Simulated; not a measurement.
# Bands by layer and vacuum level of trilayer T-GeI2, part 2 of 2

Aim: the bands that angle-resolved photoemission would see on trilayer T-GeI2, and the vacuum level.

DFT, PBEsol, plane-wave PAW, default files, scalar-relativistic (the session's first sound run).

So far: Set-up; Relaxing the atoms; Layer-resolved bands, DOS and potential.

## (3) Layer-resolved bands, DOS and potential (continued)

Sums over each group's atoms; left-over states aren't shared out by site. Site centres, by row:

| group | element | shell | occupied states | centre of occupied part (eV) | centre up to the window's top (eV) |
| --- | --- | --- | --- | --- | --- |
| layer 1 | I | 5s | 1.917 | -11.89 | -11.31 |
| layer 1 | I | 5p | 5.076 | -2.36 | -1.541 |
| layer 2 | Ge | 4s | 1.98 | -6.327 | -6.297 |
| layer 2 | Ge | 4p | 1.939 | -4.358 | 0.5901 |
| layer 2 | Ge | 3d | 10 | -24.32 | -24.32 |
| layer 3 | I | 5s | 1.918 | -11.91 | -11.35 |
| layer 3 | I | 5p | 5.067 | -2.454 | -1.61 |
| middle | Ge | 4s | 1.977 | -6.33 | -6.292 |
| middle | Ge | 4p | 1.951 | -4.35 | 0.601 |
| middle | Ge | 3d | 10 | -24.31 | -24.31 |
| other layers | I | 5s | 7.671 | -11.91 | -11.34 |
| other layers | I | 5p | 20.27 | -2.434 | -1.592 |
| other layers | Ge | 4s | 1.98 | -6.327 | -6.297 |
| other layers | Ge | 4p | 1.939 | -4.358 | 0.5901 |
| other layers | Ge | 3d | 10 | -24.32 | -24.32 |

Window up to 6.0 eV. Shell moments, by row:

| element | shell | occupied states an atom | centre of occupied part (eV) | rms width of occupied part (eV) | centre up to the window's top (eV) | rms width up to the window's top (eV) |
| --- | --- | --- | --- | --- | --- | --- |
| I | 5s | 1.918 | -11.9 | 1.875 | -11.33 | 3.402 |
| I | 5p | 5.069 | -2.425 | 1.738 | -1.586 | 2.596 |
| Ge | 4s | 1.979 | -6.328 | 3.401 | -6.296 | 3.442 |
| Ge | 4p | 1.943 | -4.355 | 3.287 | 0.5938 | 4.082 |
| Ge | 3d | 10 | -24.32 | 0.3284 | -24.32 | 0.3325 |

Shapes are the site's partial DOS without matrix elements, which overweights lines from ligand s bands. Emission peaks, by row:

| line | energy (eV) | height (%) |
| --- | --- | --- |
| Ge K-beta valence | -12.35 | 17.72 |
| Ge K-beta valence | -3.199 | 100 |
| Ge K-beta valence, E along x | -12.4 | 17.32 |
| Ge K-beta valence, E along x | -3.149 | 100.1 |
| Ge K-beta valence, E along y | -12.4 | 17.32 |
| Ge K-beta valence, E along y | -3.149 | 100.1 |
| Ge K-beta valence, E along z | -12.25 | 18.59 |
| Ge K-beta valence, E along z | -3.249 | 99.9 |
| Ge L3-N1 | -12.7 | 10.97 |
| Ge L3-N1 | -7.599 | 100 |
| Ge L3-N1 | -0.4989 | 40.75 |

Recipe: projected DOS times atomic cross section and asymmetry factor (linear light, 0° from the polarisation), occupied states only, Fermi edge at 300 K, a Lorentzian width of 0.05 eV growing by 0.08 eV per eV of binding energy, and a resolution of 0.1 eV. Each atom is damped by exp[−depth/(λ cos θ)], θ = 60° from the normal, λ from the universal curve. Curves are cut 10 eV under the photon energy, above any shell that the free atom's threshold puts out of reach, or at the lower edge of the window: 11.1 eV at 21.2 eV, 26.2 eV at 100 eV, 26.2 eV at 1486.7 eV, 26.2 eV at 8047.8 eV and 26.2 eV at 9251.7 eV. Matrix elements of the solid and inelastic losses aren't modelled, nor non-dipole terms, which matter above 3 keV.

How the area divides among the shells (%):

| shell | 21.2 eV | 100 eV | 1486.7 eV | 8047.8 eV | 9251.7 eV |
| --- | --- | --- | --- | --- | --- |
| I 5s | 0.0 | 6.0 | 14.7 | 41.2 | 43.6 |
| I 5p | 94.3 | 2.7 | 28.1 | 41.5 | 39.8 |
| Ge 4s | 0.0 | 2.7 | 5.9 | 12.2 | 12.5 |
| Ge 4p | 5.7 | 0.4 | 2.4 | 1.3 | 1.1 |
| Ge 3d | 0.0 | 88.2 | 49.0 | 3.9 | 3.0 |

Regions along c: top from 21.7 to 28.3 Å, middle from 13.4 to 18.6 Å.

States with weight above 0.08 nearest the zero at K of the zone, within the window kept, -7.0 to 4.9 eV (levels that the program groups as degenerate share a row):

| E (eV) | weight, total | weight, top | weight, middle |
| --- | --- | --- | --- |
| -3.50 | 1.00 | 0.18 | 0.41 |
| -2.33 | 2.00 | 0.36 | 0.74 |
| -1.85 | 2.00 | 0.58 | 0.08 |
| -1.43 | 2.00 | 0.29 | 0.81 |
| -0.99 | 1.00 | 0.15 | 0.44 |
| -0.62 | 1.00 | 0.29 | 0.01 |
| -0.27 | 1.00 | 0.16 | 0.45 |
| 2.90 | 2.00 | 0.41 | 0.76 |
| 3.39 | 2.00 | 0.74 | 0.06 |
| 3.57 | 1.00 | 0.17 | 0.41 |

States with weight above 0.08 nearest the zero at Γ of the zone, within the window kept, -7.0 to 4.9 eV (levels that the program groups as degenerate share a row):

| E (eV) | weight, total | weight, top | weight, middle |
| --- | --- | --- | --- |
| -1.55 | 1.00 | 0.29 | 0.24 |
| -1.45 | 2.00 | 0.11 | 1.24 |
| -1.39 | 2.00 | 0.39 | 0.22 |
| -1.31 | 2.00 | 0.48 | 0.58 |
| -1.18 | 2.00 | 0.49 | 0.90 |
| -1.09 | 2.00 | 0.58 | 0.09 |
| -1.05 | 1.00 | 0.29 | 0.24 |
| -1.04 | 2.00 | 0.29 | 0.77 |
| -0.41 | 1.00 | 0.26 | 0.16 |
| 0.00 | 1.00 | 0.13 | 0.47 |

States with weight above 0.08 nearest the zero at M of the zone, within the window kept, -7.0 to 4.9 eV (levels that the program groups as degenerate share a row):

| E (eV) | weight, total | weight, top | weight, middle |
| --- | --- | --- | --- |
| -2.34 | 1.00 | 0.16 | 0.40 |
| -1.88 | 1.00 | 0.29 | 0.03 |
| -1.79 | 1.00 | 0.22 | 0.32 |
| -1.59 | 1.00 | 0.15 | 0.49 |
| -1.38 | 1.00 | 0.27 | 0.01 |
| -1.34 | 1.00 | 0.16 | 0.43 |
| -1.22 | 1.00 | 0.14 | 0.43 |
| -1.20 | 1.00 | 0.30 | 0.06 |
| -0.78 | 1.00 | 0.15 | 0.44 |
| 2.42 | 1.00 | 0.19 | 0.42 |

The largest force component on a free atom is 0.073 eV/Å. The relaxation held a dispersion term that this run leaves out, so the two needn't agree; the term doesn't enter the levels.

## (4) With spin–orbit coupling

This step: DFT, PBEsol, plane-wave PAW, default files, with spin-orbit coupling.

Spin–orbit coupling splits and shifts levels of heavy atoms, so the bands are solved again with spinors.

Contents of input.yaml:

```yaml
crystal:
  lattice:
    - [4.1300000002, 0.0, 0.0]
    - [-2.0650000001, 3.5766849178, 0.0]
    - [0.0, 0.0, 31.975]
  atoms:
    - { symbol: I, position: [0.3333333333, 0.6666666667, 0.76009024] }
    - { symbol: Ge, position: [0.0, 0.0, 0.7055302066] }
    - { symbol: I, position: [0.6666666667, 0.3333333333, 0.6509871462] }
    - { symbol: I, position: [0.3333333333, 0.6666666667, 0.5543682757] }
    - { symbol: Ge, position: [0.0, 0.0, 0.5] }
    - { symbol: I, position: [0.6666666667, 0.3333333333, 0.4456317243] }
    - { symbol: I, position: [0.3333333333, 0.6666666667, 0.3490128538] }
    - { symbol: Ge, position: [0.0, 0.0, 0.2944697934] }
    - { symbol: I, position: [0.6666666667, 0.3333333333, 0.23990976] }
kpoints:
  mp_grid: { grid: [6, 6, 1] }
  band_path:
    path:
      - [0.3333333333333, 0.3333333333333, 0.0]
      - [0.0, 0.0, 0.0]
      - [0.5, 0.0, 0.0]
      - [0.3333333333333, 0.3333333333333, 0.0]
    npoints: 20
scf:
  occupations: { method: fermi_dirac, width: 0.02 }
  n_extra_bands: 32
hamiltonian:
  xc: pbesol
  pseudopotentials: { kind: paw_fr }
output:
  forces: true
  write_potential: true
  volumetric_format: []
  fatbands: true
magnetization:
  noncollinear: true
  spin_orbit: true
```

Run with:

```bash
$ dft run input.yaml --threads 4 --pin off --max-ram 12288MiB --backend cpu --events-out ev --progress --plain --runs-dir out
```

The job ended after 18 min (4 threads of Arm Neoverse V1, shared host; peak memory 6.9 GiB; 73 min of CPU time).

This step gave:

* free energy: -57375.2494 eV
* Fermi energy: 3.182 eV
* gap on the k-mesh: 1.709 eV
* gap on the path: 1.706 eV
* least direct gap on the path: 1.709 eV
* valence top on path: 0.0028 eV
* ionisation potential, upper face: 5.367 eV
* upper vacuum level less the lowest empty level (Kohn–Sham affinity): 3.659 eV
* ionisation potential, lower face: 5.367 eV

The electronic bands at the labelled points (eV, zero at the valence-band maximum; v1 is the highest filled band, c1 the lowest empty one):

| point | v4 | v3 | v2 | v1 | c1 | c2 | c3 | c4 |
| --- | --- | --- | --- | --- | --- | --- | --- | --- |
| K | -0.71 | -0.71 | -0.35 | -0.35 | 2.77 | 2.77 | 2.79 | 2.79 |
| halfway | -0.35 | -0.35 | -0.31 | -0.31 | 2.51 | 2.51 | 2.58 | 2.58 |
| Γ | -0.38 | -0.38 | 0.00 | 0.00 | 1.71 | 1.71 | 1.81 | 1.81 |
| halfway | -0.47 | -0.47 | -0.22 | -0.22 | 2.20 | 2.20 | 2.45 | 2.45 |
| M | -1.11 | -1.11 | -0.74 | -0.74 | 2.27 | 2.27 | 2.53 | 2.53 |
| halfway | -0.71 | -0.71 | -0.68 | -0.68 | 2.78 | 2.78 | 2.83 | 2.83 |
| K | -0.71 | -0.71 | -0.35 | -0.35 | 2.77 | 2.77 | 2.79 | 2.79 |

The two runs compared:

| quantity | this run | base run | difference |
| --- | --- | --- | --- |
| ionisation potential, upper face (eV) | 5.3674 | 5.4803 | -0.113 |
| upper vacuum level less the lowest empty level (Kohn–Sham affinity) (eV) | 3.6588 | 3.6403 | 0.0185 |
| gap on the path (eV) | 1.7058 | 1.84 | -0.134 |
| gap on the k-mesh (eV) | 1.7086 | 1.8641 | -0.156 |

One result that differs is the gap on the k-mesh, 1.71 eV against 1.86 eV.

## (5) Other settings: total_charge = 1 and scf.lower_state_search = "light"

This step: DFT, PBEsol, plane-wave PAW, default files, scalar-relativistic; changed: total_charge = 1, scf.lower_state_search = "light".

Some settings are changed to see whether the read-outs move.

Edit input.yaml of step 4 so:

```diff
@@ -17,15 +17,9 @@
   mp_grid: { grid: [6, 6, 1] }
-  band_path:
-    path:
-      - [0.3333333333333, 0.3333333333333, 0.0]
-      - [0.0, 0.0, 0.0]
-      - [0.5, 0.0, 0.0]
-      - [0.3333333333333, 0.3333333333333, 0.0]
-    npoints: 20
 scf:
   occupations: { method: fermi_dirac, width: 0.02 }
-  n_extra_bands: 32
+  n_extra_bands: 16
+  lower_state_search: light
 hamiltonian:
   xc: pbesol
-  pseudopotentials: { kind: paw_fr }
+  pseudopotentials: { kind: paw }
 output:
@@ -34,5 +28,7 @@
   volumetric_format: []
-  fatbands: true
-magnetization:
-  noncollinear: true
-  spin_orbit: true
+  dos:
+    projected: true
+    de: 0.05
+    e_range: [-30, 12]
+    method: { smearing: { sigma: 0.12, scheme: gaussian } }
+total_charge: 1
```

The job ended after 11 s (4 threads; peak memory 1.3 GiB; 43 s of CPU time).

Numbers from this step:

| Property | Result |
| --- | --- |
| free energy | -57358.0467 eV |
| energy at zero smearing | -57358.0420 eV |
| smearing term TS | 0.009343 eV |
| Fermi energy | -0.3652 eV |
| zero of energy | Fermi level |
| share of occupied states in no projected shell | 0.0038 of the occupied states in the window |
| DOS at the Fermi level | 5.714 states/eV/cell |

The free energy moves by 103.2 meV an atom against the base run.

## (6) Summary of results

```
ionisation potential          : 5.48 eV
electron affinity (Kohn–Sham) : 3.64 eV
```

The valence top of trilayer T-GeI2 lies 5.48 eV below the vacuum and the lowest empty level 3.64 eV without spin–orbit coupling (5.37 and 3.66 eV with it). The gap on the path is nearly direct (the least direct gap, at Γ, is within 0.03 eV); with spin–orbit coupling it is nearly direct (the least direct gap, at Γ, is within 0.03 eV), 1.71 eV. At 21.2 eV the valence spectrum has its highest listed peaks within 10.7 eV at 0.6 eV (I 5p), 1.4 eV (I 5p), 1.8 eV (I 5p), 2.4 eV (I 5p) and 3.1 eV (I 5p). At 1486.7 eV the valence spectrum has its highest listed peaks within 13 eV at 1.2 eV (I 5p), 1.4 eV (I 5p), 1.9 eV (I 5p), 2.4 eV (I 5p) and 12.3 eV (I 5s), and the deeper Ge 3d line at 24.3 eV is higher still (without the spin–orbit splitting that a measurement shows). The shell named is the one with most of the intensity, cross sections included, not always the one with most states there. In the main run, from 1486.7 eV towards hard X-rays the I 5s share grows by 29 points, as its cross section falls more slowly with photon energy than those of the shells it gains on. With spin-orbit coupling on, the ionisation potential moves from 5.48 to 5.37 eV. The in-plane lattice is the parent's, not this functional's own, and band edges are sensitive to such strain. Where the k-mesh misses a band edge that the path finds, ionisation potential and affinity are moved to the path's edges (step: bands). Semilocal functionals put filled localised shells such as Ge 3d too near the top of the filled states. The affinity uses the Kohn–Sham gap, which is too small, so the true affinity is lower and the true ionisation potential usually higher.

[Logs are printed without paths, hosts, clocks, repeated set-up lines and the standing remarks that a program may print on its own settings, such as how far it seeks lower states.]

[Hosts, paths, dates, database ids (printed as entryN), source tags and the programs' standing remarks are cut or masked in the printed files.]

[Maps of the electrostatic potential energy from the program leave out the sawtooth potential of an applied field or a dipole correction, so their vacuum need not be flat; work functions include it.]
